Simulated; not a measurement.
# V_O (site 1) (+2) in a 56-atom cell of LiMgVO4 (Cmcm), part 2 of 2

Aim: the structure, spin and electronic states of V_O (site 1) in LiMgVO4 (Cmcm) with charge +2. The model is a cell of 56 host atoms with 1 O taken out.

Plane-wave PAW DFT, PBEsol; relaxation and single points of a defect supercell at fixed charge in a uniform background.

So far: The structure; Geometry, PBEsol.

## (3) Single point

Level of this step: plane-wave PAW DFT, PBEsol; single point of a charged defect supercell on the structure relaxed with PBEsol.

The relaxed structure is kept and the sampling changed to a 2×2×2 shifted mesh. This run also reports how far each state near the gap is spread.

The sampling is now a 2×2×2 shifted mesh.

qp2.point/input.yaml reads:

```yaml
crystal:
  checkpoint: "../qp2.relax.run"
  host: checkpoint
total_charge: 2
basis:
  ecutwfc: 420
  xc_grid: 2
hamiltonian:
  xc: pbesol
kpoints:
  mp_grid: { grid: [2, 2, 2], shift: [0.5, 0.5, 0.5] }
scf:
  occupations: { method: fermi_dirac, width: 0.01 }
  max_iter: 100
output:
  forces: true
  eigenvalues: true
  charged_corrections:
    epsilon: [3.63, 3.69, 3.6]
    static_epsilon: [12.15, 8.58, 7.38]
    defect_position: [0.757544, 0.492456, 0.262356]
  eigenstates: { localisation: true }
  populations: true
  band_densities: [{ bands: [v1, v1] }, { bands: [c1, c1] }]
  write_density: true
  write_potential: true
  volumetric_format: npy
  elf: true
checkpoint:
  read: "../qp2.relax.run"
  write: "../qp2.point.run"
  compress: false
  write_wavefunctions: false
  write_every: 100000
```

On the command line:

```console
$ dft run input.yaml --threads 4 --pin off --max-ram 7536MiB --backend cpu --events-out ev --progress --plain --runs-dir out
```

Numbers of over 12 decimals in the logs are rounded to 6 here.

The program printed:

```text
[...]
crystal.checkpoint: the structure is that of <dir>, a `relax` run, at its step 12: its result, under pbesol at a charge of 2 e; 55 atoms read, 0 with a starting moment; crystal.structure_sha256 for this input is
[...]
Crystal: 55 atoms, lattice volume = 599.453 Å³
Basis set: ecut = 420 eV, 11639 PW (Γ), exchange–correlation on 144×120×144 points (8 copies of the dense FFT grid, shifted against one another)
Bands: 251, of which v1, the nominal top of the filled ones, is band 196 counted from 1 (195 counted from 0)
Symmetry: 1 space group operations
[...]
k-points: 4 of 8 (time reversal used)
[...]
Stability of the state it starts from, as read at its close in the unpolarized treatment: not read negative (Ritz values of 1 − χ₀K, real part plus size of imaginary part, from 1.2 to 1.5, by its mixing steps under no symmetry)
[...]
iter 1 solved again at ethr=1.23e-7 eV; its pass at ethr=3.10e-3 eV (dr2=4.81e-4 eV) is discarded
[...]
SCF iter   8: F=-57461.838097 eV  HF=-57461.838097 eV  |F-HF|=3.09e-8  |Δ(HF+E_count)|=   1.86e-8  Δρ=2.92e-6  dr2=5.85e-8  ethr=2.55e-11  ⟨swp⟩=8.0  Hψ=5505  notcnv=0
SCF 1 converged in 8 iterations: F = -57461.838097 eV  dr2 = 5.85e-8
[...]
SCF converged after 8 iterations
Free energy (F): -57461.838097 eV
[...]
Internal energy: -57461.838097 eV  (E = F + TS)
E sigma→0 (E₀):  -57461.838097 eV
Fermi energy:    6.035628 eV
[...]
--- Forces (eV/Å), atoms counted from 1 ---
  atom   1  Li    -0.00037185    -0.00575989    -0.00311263
  atom   2  Li     0.00310091    -0.00194803    -0.00731828
  [... 4 atoms left out ...]
  atom   7  Li    -0.00663623     0.00049478    -0.00209770
  [... 1 atom left out ...]
  atom   9  Mg     0.00175357     0.00447305    -0.00110061
  [... 5 atoms left out ...]
  atom  15  Mg    -0.00317612     0.00068003    -0.00193607
  [... 7 atoms left out ...]
  atom  23  V     -0.00666540     0.01499439    -0.00744932
  [... 3 atoms left out ...]
  atom  27  O     -0.01482027     0.00624427     0.00922651
  [... 10 atoms left out ...]
  atom  38  O     -0.01154752    -0.00569829    -0.00283652
  atom  39  O      0.00923064     0.00568518     0.01440676
  [... 8 atoms left out ...]
  atom  48  O      0.00586777    -0.01703624    -0.00152747
  [... 2 atoms left out ...]
  atom  51  O      0.00662046    -0.01419462    -0.00910796
  atom  52  O      0.01122934    -0.01422638     0.00753180
  [... 3 atoms left out ...]
  max |Σ_I F_I| component: 4.27e-5 eV/Å
[...]
F Makov-Payne    = n/a  (the rows are of the electrons' constant alone; dft place-levels tells what screens the charge)
[...]
--- Band table (eV) ---
[...]
[... further k-points left out ...]
--- Löwdin populations: 55 sites ---
  site symbol       q [e]
     0     Li      2.2829
     1     Li      2.2853
  [... 4 atoms left out ...]
     6     Li      2.2897
  [... 1 atom left out ...]
     8     Mg      8.3984
  [... 5 atoms left out ...]
    14     Mg      8.3985
  [... 7 atoms left out ...]
    22      V     11.6772
  [... 3 atoms left out ...]
    26      O      6.8296
  [... 10 atoms left out ...]
    37      O      6.5912
    38      O      6.7724
  [... 8 atoms left out ...]
    47      O      6.9250
  [... 2 atoms left out ...]
    50      O      6.7598
    51      O      6.8257
  [... 3 atoms left out ...]
  spilling = 0.005316 (of n_electrons = 392.000000)
--- Band densities, each state counted as filled ---
  window                                       electrons  max residual (eV)  cut levels
  bands: [v1, v1]                               2.000000            8.3e-10           0
  bands: [c1, c1]                               2.000000             2.0e-4           0
```

Wall time 49 s (4 threads of Arm Neoverse V1, shared host); peak memory 3 GiB.

Under PBEsol at a 2×2×2 shifted mesh the largest force component on this structure is 0.03 eV/Å.

States next to the filling edge at the first k-point, on the run's own zero (eigenstates.tsv). The participation number counts the atoms that a state is spread over, of 55; bands count from 0.

```csv
spin,band,energy (eV),occupation,participation,largest share on,share
both,190,4.686,2.00,24.1,O47,0.07
both,191,4.752,2.00,25.2,O50,0.07
both,192,4.776,2.00,20.3,O26,0.09
both,193,4.914,2.00,24.0,O50,0.07
both,194,5.036,2.00,25.0,O39,0.09
both,195,5.098,2.00,15.3,O42,0.14
both,196,7.003,0.00,2.4,V23,0.64
both,197,7.753,0.00,2.1,V23,0.67
both,198,8.074,0.00,2.2,V23,0.65
both,199,8.714,0.00,8.1,V20,0.25
both,200,8.818,0.00,6.3,V22,0.35
```

Under PBEsol at the first k-point of a 2×2×2 shifted mesh, the highest filled state is spread over 15 of 55 atoms, and the lowest empty one, 1.90 eV above it, is spread over 2 of 55 atoms.

Valence electrons by atom (Löwdin), nearest atoms first, with the excess over far atoms of the same element, which can also hold differences between inequivalent host sites (the log counts sites from 0):

```csv
atom,distance from the centre (Å),electrons,excess
V23,1.78,11.677,-0.008
Mg9,2.44,8.398,0.001
Mg15,2.45,8.399,0.001
O51,2.49,6.760,-0.048
O27,2.70,6.830,0.021
O52,2.71,6.826,0.018
Li7,2.71,2.290,0.007
O48,2.87,6.925,0.117
```

Smooth density of the highest filled band in the ac plane at fractional y = 0.492, through the centre, with atoms of Mg and V and O within 0.45 Å of it.

Ten steps, logarithmic in the rise over the least value, from '_' (0.000 Å⁻³) to '@' (0.060 Å⁻³), each cell a mean:
```
__..______________::::..______________::++**==--======::..__
..________________::----::..______..::::==****==++######++--
--..____......____..::====--..____..--====--==--++##%%@@%%**
++--....::----::..__..::----::..__..--++##%%++::::++##%%%%##
++--......--++++==..__..::::::..____..==**@@@@**--..--++****
--::......::++####==..____....________..--**@@@@%%==....----
::------::::==**##++--..__________________..--%%@@##==::....
==******==----++####==::________......________--**##++--::::
--**##%%##++----==++==::..________..::..________::====--::::
..--**####**====++==::::..________........________..::::::..
__....--====--::++**==..____________________________________
....______......::====..______________......______________..
....______..........::::..______________..--::..____________
____________....::--==++++--..____________::--::........____
________..______..--++**##**==..__________..::::..........__
______..::::::..__..--++##**++--..__________........________
______..::==++==::__..--==++==--..__________________________
....____..==**##++::____..::::::::....__________________....
----::....::==****==..____..::==++++==::..______________..::
==++==--....::------::..__..::++##%%##++--....____________::
--++**++::....::......______..==**%%%%##++--....____________
__::====--::::--::..__________..--**%%##**--::......________
____..........::--::____________..::==++==::........________
________________..::..________________..--..__..____________
```
Columns run along a (10.6 Å), rows up along c (10.2 Å). Atoms in or near the plane, at fractional coordinates: Mg at (0.04, 0.96), Mg at (0.00, 0.51), V at (0.29, 0.06), V at (0.32, 0.54), V at (0.71, 0.45), O at (0.76, 0.77), O at (0.23, 0.24), O at (0.27, 0.72).

Smooth density of the lowest empty band in the ac plane at fractional y = 0.492, through the centre, with atoms of Mg and V and O within 0.45 Å of it.

Ten steps, logarithmic in the rise over the least value, from '_' (0.00 × 1e-1 Å⁻³) to '@' (8.40 × 1e-1 Å⁻³), each cell a mean:
```
____________________________________________________________
____________________________________________________________
____________________________________________________________
____________________________________________________________
____________________________________________________________
____________________________________________________________
________________________________....________________________
________________________________......______________________
__________________________________....______________________
______________________________________......________________
____________________________________....----..______________
____________________________________::++##**--______________
__________________________________....--##@@%%**::__________
__________________________________..::--==%%@@%%++..________
__________________________________..::--++%%@@@@++..__....__
____________________________________..--==**%%%%##==::......
____________________________________..::--==**####**==::....
______________________________________....--==++++++==::..__
__________________________________________..::--====--::..__
__....______________________________________..::::--::::..__
__::::______..________________________________......::....__
____..________..::::______________________________........__
________________::--::______________________________________
__________________....______________________________________
```
Columns run along a (10.6 Å), rows up along c (10.2 Å). Atoms in or near the plane, at fractional coordinates: Mg at (0.04, 0.96), Mg at (0.00, 0.51), V at (0.29, 0.06), V at (0.32, 0.54), V at (0.71, 0.45), O at (0.76, 0.77), O at (0.23, 0.24), O at (0.27, 0.72).

Electrostatic potential energy in the ac plane at fractional y = 0.492, through the centre, with atoms of Mg and V and O within 0.45 Å of it. With pseudopotentials it is smooth inside the atoms' cores, unlike the true potential.

Values in eV, 13 rows by 16 columns, each cell a mean:
```
-37 -26   4   9   1 -10   0   9  11   8 -10 -25 -17   6   8  -7
 -3 -18  -1   9  10   9   8  10  11  11   7 -11 -14   1   8   9
 11   8   6 -10  -2  11  12  12  12  11   8 -25 -26   4  10  12
 12  11   9 -11 -36  -7  11  12  11  11  11   4 -24 -10  10  11
  9   8   6  -6 -17 -11  10  11  10   4   6  10  10   7   4   4
-15   5   5 -10 -25 -18   4  10   9   3 -10  -2   9   9  -3 -31
-37 -13   8   7 -13 -25 -12   7  10   5 -19 -25 -13   7   6 -18
 -4  -6   6  10   9   0  -3   7  10   9  -1 -21 -27  -6   7   7
 10   9   2  -1  10  11  10  10  11  10   8   2  -8  -4   7  11
 12  11   2 -32 -17  10  11  12  12  12  10   9   7   6   8  11
  7   6   3 -12 -22   3  11  11  11  11  11  10   9   8   8  10
  6  -4  -1 -23 -21  -2  10  11  10   5   4   9  10   8   5   4
-18   3   7  -6 -24 -23   2  10  10   2 -18 -13   5  10   4 -17
```
Columns run along a (10.6 Å; values clipped at the 3rd and 97th percentile), rows up along c (10.2 Å). Atoms in or near the plane, at fractional coordinates: Mg at (0.04, 0.96), Mg at (0.00, 0.51), V at (0.29, 0.06), V at (0.32, 0.54), V at (0.71, 0.45), O at (0.76, 0.77), O at (0.23, 0.24), O at (0.27, 0.72).

From the caveats of place-levels on the PBEsol run of this state at a 2×2×2 shifted mesh, each cut to its opening words:

- charge +2: it parts from the run at its places by a charge that spreads by about 1.5 Å along one vector (1.3 Å or more is wide), by its potential at epsilon [3.63, 3.69, [...]
- charge +2: the far atoms show a dipole or second moment of the defect's charge, for which the correction takes or leaves out 0.095 eV: further moments aren't read, and [...]
- charge +2: its displacements don't fall off away from the defect: farther atoms stand 0.084 Å off the host's places

## (4) Summary of results

```
charge                                                                 : +2
total moment                                                           : none, the run has no spin polarisation
energy gained in the first finished relaxation of this state as set up : 3.30 eV, from the randomly displaced start
largest displacement from the ideal sites                              : 0.66 Å
atoms nearest to the centre                                            : V 1.78, Mg 2.44, Mg 2.45, O 2.49, O 2.70, O 2.71, Li 2.71 Å
highest filled state at the first k-point                              : spread over 15 of 55 atoms
lowest empty state at the first k-point                                : 1.90 eV above it, spread over 2 of 55 atoms
```

What this shows: At charge +2 the cell relaxes by 3.30 eV from its start (a figure that depends in part on that start) in its first finished relaxation; after the last one (PBEsol) atoms stand up to 0.66 Å from the ideal sites; at the first k-point the highest filled state is spread over 15 of 55 atoms and the lowest empty one lies 1.90 eV above it. place-levels (PBEsol) holds charge +2 at 0 μB, and puts (+2/+1) at 0.35 eV above the valence top, with a gap of 3.41 eV. The energy fell by 3.298 eV from the randomly displaced start; against the sites as typed, Li7 ends farthest off, by 0.66 Å, once the mean shift is taken out. Against a neutral run at the same places, place-levels reads the difference in charge as wide (1.54 Å where it is widest against the cell, wide from 1.30 Å); the carrier so read can be that of either run. Keep in mind: the images are only 8.4 Å apart; PBEsol makes the gap too small and tends to spread out bound carriers.

[Logs are printed without paths, hosts, clocks, repeated set-up lines and the standing remarks that a program may print on its own settings, such as how far it seeks lower states.]

[Hosts, paths, dates, database ids (printed as entryN), source tags and the programs' standing remarks are cut or masked in the printed files.]

[A defect's name tells the site on which it was built; relaxed atoms can leave that site.]

[For some hosts the program warned that the k-mesh of the response run may be too coarse for force constants and the static dielectric constant; such warnings are not shown here.]
